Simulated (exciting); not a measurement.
Consider BaMgF4, space group Cmc2_1.

```cif
data_structure
_symmetry_space_group_name_H-M 'P 1'
_symmetry_Int_Tables_number 1
_cell_length_a 7.5450
_cell_length_b 7.5450
_cell_length_c 5.8203
_cell_angle_alpha 90.000
_cell_angle_beta 90.000
_cell_angle_gamma 148.252
_cell_volume 174.34
loop_
_atom_site_label
_atom_site_type_symbol
_atom_site_fract_x
_atom_site_fract_y
_atom_site_fract_z
_atom_site_occupancy
Ba1 Ba 0.85166 0.14834 0.03420 1
Ba2 Ba 0.14834 0.85166 0.53420 1
Mg3 Mg 0.41447 0.58553 0.50000 1
Mg4 Mg 0.58553 0.41447 0.00000 1
F5 F 0.92110 0.07890 0.49080 1
F6 F 0.07890 0.92110 0.99080 1
F7 F 0.47550 0.52450 0.18920 1
F8 F 0.52450 0.47550 0.68920 1
F9 F 0.33470 0.66530 0.76500 1
F10 F 0.66530 0.33470 0.26500 1
F11 F 0.30450 0.69550 0.30450 1
F12 F 0.69550 0.30450 0.80450 1
```

Absorber: atom 3, with 2 F at 1.93 Å, 1 F at 1.96 Å, 1 F at 2.01 Å and 2 F at 2.07 Å (distorted octahedral, site symmetry m). Method: exciting, all-electron LAPW+lo, LDA, exchange and screened direct term (singlet BSE), 2×2×2 shifted k points, 70 conduction bands, |G+q| up to 3 bohr⁻¹, full RPA screening with nempty = 122, Lorentzian half width 0.45 eV.

Question: Predict the Mg K near-edge structure at this level.

Bound core exciton? Yes on this mesh: the first bright state (over 5 % of the brightest) lies at -2.07 eV from the Kohn–Sham onset and at -2.94 eV from the lowest bare transition of its own mesh. Maxima (height): -0.2 eV (0.41), 3.3 eV (1.00), 5.0 eV (1.00) and 15.7 eV (0.27).

Energy from the Kohn–Sham onset, core level to the lowest empty state found on the meshes used; Im ε in relative units:

```csv
E (eV),Im ε
-4.0,0.02
-3.5,0.03
-3.0,0.03
-2.5,0.05
-2.0,0.07
-1.5,0.11
-1.0,0.23
-0.5,0.39
0.0,0.40
0.5,0.36
1.0,0.39
1.5,0.45
2.0,0.54
2.5,0.65
3.0,0.85
3.5,0.97
4.0,0.78
4.5,0.89
5.0,1.00
5.5,0.97
6.0,0.77
6.5,0.54
7.0,0.41
7.5,0.35
8.0,0.31
8.5,0.28
9.0,0.26
9.5,0.23
10.0,0.23
10.5,0.21
11.0,0.17
11.5,0.16
12.0,0.15
12.5,0.13
13.0,0.14
13.5,0.18
14.0,0.23
14.5,0.25
15.0,0.26
15.5,0.27
16.0,0.26
16.5,0.22
17.0,0.18
17.5,0.15
18.0,0.13
```

A mesh of 8 points doesn't converge binding energies, and fine structure above the first lines is partly noise of the mesh. The kernel cutoff is low for a compact core orbital, so the effect of exchange is a lower bound. The zero comes from the unshifted 3×3×2 ground-state mesh; it is exact only where the band minimum lies on that mesh. The Kohn–Sham onset, 1251 eV, is no photon energy (tabulated edge of the element: 1303 eV): the scale needs a rigid shift. Bands and screening come from semilocal DFT, whose small gap overscreens. Vibrations and energy-dependent lifetimes are left out. The structure is a published determination, not relaxed.

Wall times in the study that this comes from, which may hold more runs than are used here (exciting, LDA, LAPW, BaMgF4, 12 atoms), all on 2 MPI ranks of Arm Neoverse V1, shared host:

| run | k-mesh | empty bands | runs | wall time |
| --- | --- | --- | --- | --- |
| SCF | 3×3×2 | – | 2 | 14 to 15 min each |
| core-level BSE | 2×2×2 | 70 | 1 | 29 min |

Each time is that of one step. Some steps read the files of earlier runs, which need not all be listed here.

[Banner, clock and machine lines of the logs are left out without a mark of their own.]

[Logs are printed without paths, hosts, clocks, repeated set-up lines and the standing remarks that a program may print on its own settings, such as how far it seeks lower states.]

[Hosts, paths, dates, database ids (printed as entryN), source tags and the programs' standing remarks are cut or masked in the printed files.]
